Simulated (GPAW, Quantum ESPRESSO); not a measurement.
The O K edge of atom 5 in YOF (R-3m), with 3 Y at 2.24 Å and 1 Y at 2.35 Å (distorted tetrahedral, site symmetry 3m), was computed in 2 ways: full core hole (charged cell) and no core hole. Program and functional: GPAW, LDA, Gaussian full width 0.9 eV up to 4 eV, rising linearly to 3.5 eV at 25 eV; cells of 6 and 18 atoms (the run without a hole in the smaller).

Each run is counted from its own lowest empty level or Fermi level and scaled to a mean of 1 over its first 20 eV.

| E (eV) | run 1 | run 2 |
| --- | --- | --- |
| -2.00 | 0.00 | 0.00 |
| -1.25 | 0.00 | 0.00 |
| -0.50 | 0.07 | 0.09 |
| 0.25 | 0.75 | 1.05 |
| 1.00 | 0.98 | 1.41 |
| 1.75 | 1.14 | 1.21 |
| 2.50 | 1.10 | 1.03 |
| 3.25 | 0.71 | 1.10 |
| 4.00 | 1.30 | 2.56 |
| 4.75 | 2.54 | 2.32 |
| 5.50 | 2.33 | 1.02 |
| 6.25 | 0.98 | 0.45 |
| 7.00 | 0.47 | 0.45 |
| 7.75 | 0.70 | 0.77 |
| 8.50 | 0.98 | 1.03 |
| 9.25 | 0.98 | 0.98 |
| 10.00 | 0.95 | 0.99 |
| 10.75 | 1.10 | 1.08 |
| 11.50 | 1.12 | 1.03 |
| 12.25 | 0.95 | 0.88 |
| 13.00 | 0.88 | 0.83 |
| 13.75 | 0.88 | 0.81 |
| 14.50 | 0.84 | 0.76 |
| 15.25 | 0.75 | 0.70 |
| 16.00 | 0.68 | 0.66 |
| 16.75 | 0.64 | 0.65 |
| 17.50 | 0.66 | 0.69 |
| 18.25 | 0.74 | 0.77 |
| 19.00 | 0.84 | 0.85 |
| 19.75 | 0.86 | 0.86 |
| 20.50 | 0.79 | 0.78 |
| 21.25 | 0.67 | 0.66 |
| 22.00 | 0.56 | 0.57 |
| 22.75 | 0.50 | 0.53 |
| 23.50 | 0.48 | 0.54 |
| 24.25 | 0.47 | 0.55 |
| 25.00 | 0.47 | 0.58 |
| 25.75 | 0.48 | 0.64 |
| 26.50 | 0.53 | 0.73 |
| 27.25 | 0.62 | 0.85 |
| 28.00 | 0.70 | 0.94 |
| 28.75 | 0.75 | 0.97 |
| 29.50 | 0.76 | 0.94 |
| 30.25 | 0.76 | 0.92 |
| 31.00 | 0.77 | 0.92 |
| 31.75 | 0.80 | 0.94 |

**Question.** Which run is which?

Run 1: no core hole (area from −2 to 6 eV 8.3, main maxima 0.7 eV (1.03), 2.1 eV (1.25), 5.0 eV (2.69) and 11.2 eV (1.15)). Run 2: full core hole (charged cell) (area from −2 to 6 eV 8.9, main maxima 0.7 eV (1.53), 4.3 eV (2.76), 8.6 eV (1.03) and 10.9 eV (1.08)). With each curve scaled to its own mean, the area from −2 to 6 eV with the hole is 8.9 against 8.3, and the centre of weight from −1 to 20 eV moves by -0.3 eV (first and strongest maxima below 20 eV: 0.7 eV (1.03), 2.1 eV (1.25), 5.0 eV (2.69) and 11.2 eV (1.15) without the hole, 0.7 eV (1.53), 4.3 eV (2.76) and 10.9 eV (1.08) with it), while the pattern of peaks shifts by -0.6 eV; the shape changes all the same, by 34 % r.m.s.

Run times and hardware (GPAW, LDA, YOF, cutoff 500 eV), all on 4 MPI ranks of Arm Neoverse V2, shared host:

| run | atoms | k-mesh | spectrum's k-mesh | empty bands | core hole | wall time |
| --- | --- | --- | --- | --- | --- | --- |
| SCF | 6 | 8×8×8 | – | – | – | 2.1 min |
| core-level spectrum | 6 | 8×8×8 | 6×6×6 | 60 | – | 3.4 min |
| core-level spectrum | 18 | 3×3×3 | 4×4×3 | 173 | FCH | 5 min |

[Hosts, paths, dates, database ids (printed as entryN), source tags and the programs' standing remarks are cut or masked in the printed files.]

[Lists of maxima count a maximum above −3 eV only where it reaches 4 % of the highest in the window and stands out from its surroundings by 2 % of it (1.5 % where it reaches 55 %); shoulders and weaker maxima are passed over, and of the rest the first, up to two pre-edge ones and the few strongest are named.]

[This study's Quantum ESPRESSO runs used version 7.5.]
